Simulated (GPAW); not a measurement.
Computed F K edges (GPAW, LDA, full core hole (charged cell), supercells with 6.2 to 7.6 Å between holes, Gaussian full width 0.9 eV up to 4 eV, rising linearly to 3.5 eV at 25 eV) of these absorbers are given in random order:
A. BaF2 (Frankdicksonite, Fm-3m): 4 Ba at 2.68 Å (tetrahedral, site symmetry -43m)
B. BaF2 (P6_3/mmc): 3 Ba at 2.57 Å and 2 Ba at 3.11 Å (distorted trigonal bipyramidal, site symmetry -6m2)
C. Ba2NF (R-3m): 6 Ba at 2.95 Å (octahedral, site symmetry -3m)

Energy from 679.5 eV of photon energy (total-energy differences plus the lowest empty eigenvalue of the charged cell, less 9.9 eV, the free-atom term for the hole's spin); mean of 1 over the first 20 eV. In the free atom LDA prices this hole about 5 eV below PBE, which is itself good to a few eV.

| E (eV) | spectrum 1 | spectrum 2 | spectrum 3 |
| --- | --- | --- | --- |
| -2.0 | 0.00 | 0.00 | 0.00 |
| -1.5 | 0.00 | 0.00 | 0.00 |
| -1.0 | 0.00 | 0.00 | 0.00 |
| -0.5 | 0.00 | 0.00 | 0.02 |
| 0.0 | 0.00 | 0.00 | 0.12 |
| 0.5 | 0.00 | 0.02 | 0.53 |
| 1.0 | 0.11 | 0.25 | 1.25 |
| 1.5 | 0.87 | 1.19 | 1.76 |
| 2.0 | 1.74 | 1.84 | 1.87 |
| 2.5 | 1.49 | 1.09 | 1.53 |
| 3.0 | 1.45 | 0.65 | 1.02 |
| 3.5 | 1.69 | 1.11 | 0.94 |
| 4.0 | 1.89 | 1.34 | 1.12 |
| 4.5 | 1.98 | 1.49 | 1.21 |
| 5.0 | 1.68 | 2.08 | 1.31 |
| 5.5 | 1.07 | 2.75 | 1.22 |
| 6.0 | 0.55 | 1.40 | 1.11 |
| 6.5 | 0.32 | 0.45 | 1.17 |
| 7.0 | 0.39 | 0.38 | 1.02 |
| 7.5 | 0.57 | 0.60 | 0.71 |
| 8.0 | 0.65 | 0.94 | 0.54 |
| 8.5 | 0.66 | 1.04 | 0.47 |
| 9.0 | 0.74 | 0.81 | 0.41 |
| 9.5 | 0.89 | 0.59 | 0.34 |
| 10.0 | 1.14 | 0.57 | 0.29 |
| 10.5 | 1.43 | 0.70 | 0.32 |
| 11.0 | 1.57 | 0.80 | 0.39 |
| 11.5 | 1.45 | 0.78 | 0.49 |
| 12.0 | 1.22 | 0.70 | 0.64 |
| 12.5 | 1.02 | 0.65 | 0.86 |
| 13.0 | 0.88 | 0.63 | 1.20 |
| 13.5 | 0.78 | 0.67 | 1.62 |
| 14.0 | 0.70 | 0.76 | 1.97 |
| 14.5 | 0.64 | 0.88 | 2.09 |
| 15.0 | 0.58 | 0.98 | 1.97 |
| 15.5 | 0.55 | 1.04 | 1.71 |
| 16.0 | 0.55 | 1.04 | 1.42 |
| 16.5 | 0.59 | 1.02 | 1.15 |
| 17.0 | 0.68 | 1.00 | 0.91 |
| 17.5 | 0.79 | 1.04 | 0.73 |
| 18.0 | 0.90 | 1.13 | 0.62 |
| 18.5 | 0.97 | 1.22 | 0.57 |
| 19.0 | 1.01 | 1.24 | 0.54 |
| 19.5 | 1.03 | 1.18 | 0.53 |
| 20.0 | 1.04 | 1.05 | 0.51 |
| 20.5 | 1.05 | 0.89 | 0.50 |
| 21.0 | 1.05 | 0.74 | 0.49 |
| 21.5 | 1.04 | 0.64 | 0.50 |
| 22.0 | 1.03 | 0.59 | 0.54 |
| 22.5 | 1.01 | 0.61 | 0.61 |
| 23.0 | 0.98 | 0.67 | 0.71 |
| 23.5 | 0.95 | 0.77 | 0.82 |
| 24.0 | 0.91 | 0.89 | 0.94 |
| 24.5 | 0.89 | 1.00 | 1.04 |
| 25.0 | 0.86 | 1.09 | 1.12 |
| 25.5 | 0.85 | 1.14 | 1.18 |
| 26.0 | 0.85 | 1.14 | 1.21 |
| 26.5 | 0.88 | 1.09 | 1.23 |
| 27.0 | 0.92 | 1.04 | 1.25 |
| 27.5 | 0.98 | 0.99 | 1.26 |
| 28.0 | 1.04 | 0.97 | 1.26 |
| 28.5 | 1.09 | 0.99 | 1.26 |
| 29.0 | 1.13 | 1.05 | 1.25 |
| 29.5 | 1.15 | 1.13 | 1.24 |
| 30.0 | 1.15 | 1.19 | 1.20 |
| 30.5 | 1.14 | 1.23 | 1.15 |

**Question.** Which spectrum belongs to which crystal?

Spectrum 1 is B (rising edge 680.8 eV, maxima 1.0 eV (1.75) and 3.4 eV (1.98) above its zero). Spectrum 2 is A (rising edge 680.8 eV, maxima 1.3 eV (1.84) and 4.7 eV (2.77) above its zero). Spectrum 3 is C (rising edge 680.1 eV, maxima 1.9 eV (1.88) and 14.5 eV (2.09) above its zero). After the best relative shift (up to 4 eV allowed) the most alike pair, BaF2 (P6_3/mmc) and BaF2 (Frankdicksonite, Fm-3m), differs by 42 % r.m.s., the least alike, Ba2NF (R-3m) and BaF2 (P6_3/mmc), by 58 %. Between 0 and 20 eV on the axis shown, these two part most near 14.6 eV, where Ba2NF (R-3m) is higher by 1.5. The rising edges span 0.8 eV, lowest for Ba2NF (R-3m).

 Lifetime broadening is put in by hand, and intensities beyond about 20 eV depend on it. Meshes are coarse enough for small ripples in BaF2 (Frankdicksonite, Fm-3m), BaF2 (P6_3/mmc) and Ba2NF (R-3m). Some cells keep the holes under 6.5 Å apart, so shapes are probably not fully converged. BaF2 (P6_3/mmc) has several inequivalent sites of the absorber; only the listed one is shown, while a measurement adds them all. The structures are entries of the Crystallography Open Database and the Materials Project (computed), used as given.

Measured cost of this study's runs, whether or not they are used above (GPAW, LDA, cutoff 500 eV), on shared hosts:

| run | formula | atoms | k-mesh | spectrum's k-mesh | empty bands | core hole | hardware | wall time |
| --- | --- | --- | --- | --- | --- | --- | --- | --- |
| SCF | Ba2NF | 4 | 7×7×7 | – | – | – | 4 MPI ranks of Intel Xeon Platinum 8375C at 2.90GHz (Ice Lake) | 77 s |
| SCF | Ba2NF | 12 | 2×2×2 | – | – | – | 4 MPI ranks of Intel Xeon Platinum 8375C at 2.90GHz (Ice Lake) | 28 s |
| core-level spectrum | Ba2NF | 12 | 2×2×2 | 3×3×3 | 169 | FCH | 4 MPI ranks of Intel Xeon Platinum 8375C at 2.90GHz (Ice Lake) | 1.8 min |
| SCF | BaF2 | 6 | 7×7×4 | – | – | – | 4 MPI ranks of Arm Neoverse N1 | 91 s |
| SCF | BaF2 | 18 | 3×3×3 | – | – | – | 4 MPI ranks of Arm Neoverse N1 | 2.8 min |
| core-level spectrum | BaF2 | 18 | 3×3×3 | 4×4×4 | 193 | FCH | 4 MPI ranks of Arm Neoverse N1 | 26 min |
| SCF | BaF2 | 3 | 7×7×7 | – | – | – | 4 MPI ranks of Arm Neoverse V1 | 6.3 s |
| SCF | BaF2 | 12 | 3×3×3 | – | – | – | 4 MPI ranks of Arm Neoverse V1 | 17 s |
| core-level spectrum | BaF2 | 12 | 3×3×3 | 4×4×4 | 144 | FCH | 4 MPI ranks of Arm Neoverse V1 | 92 s |

[Hosts, paths, dates, database ids (printed as entryN), source tags and the programs' standing remarks are cut or masked in the printed files.]
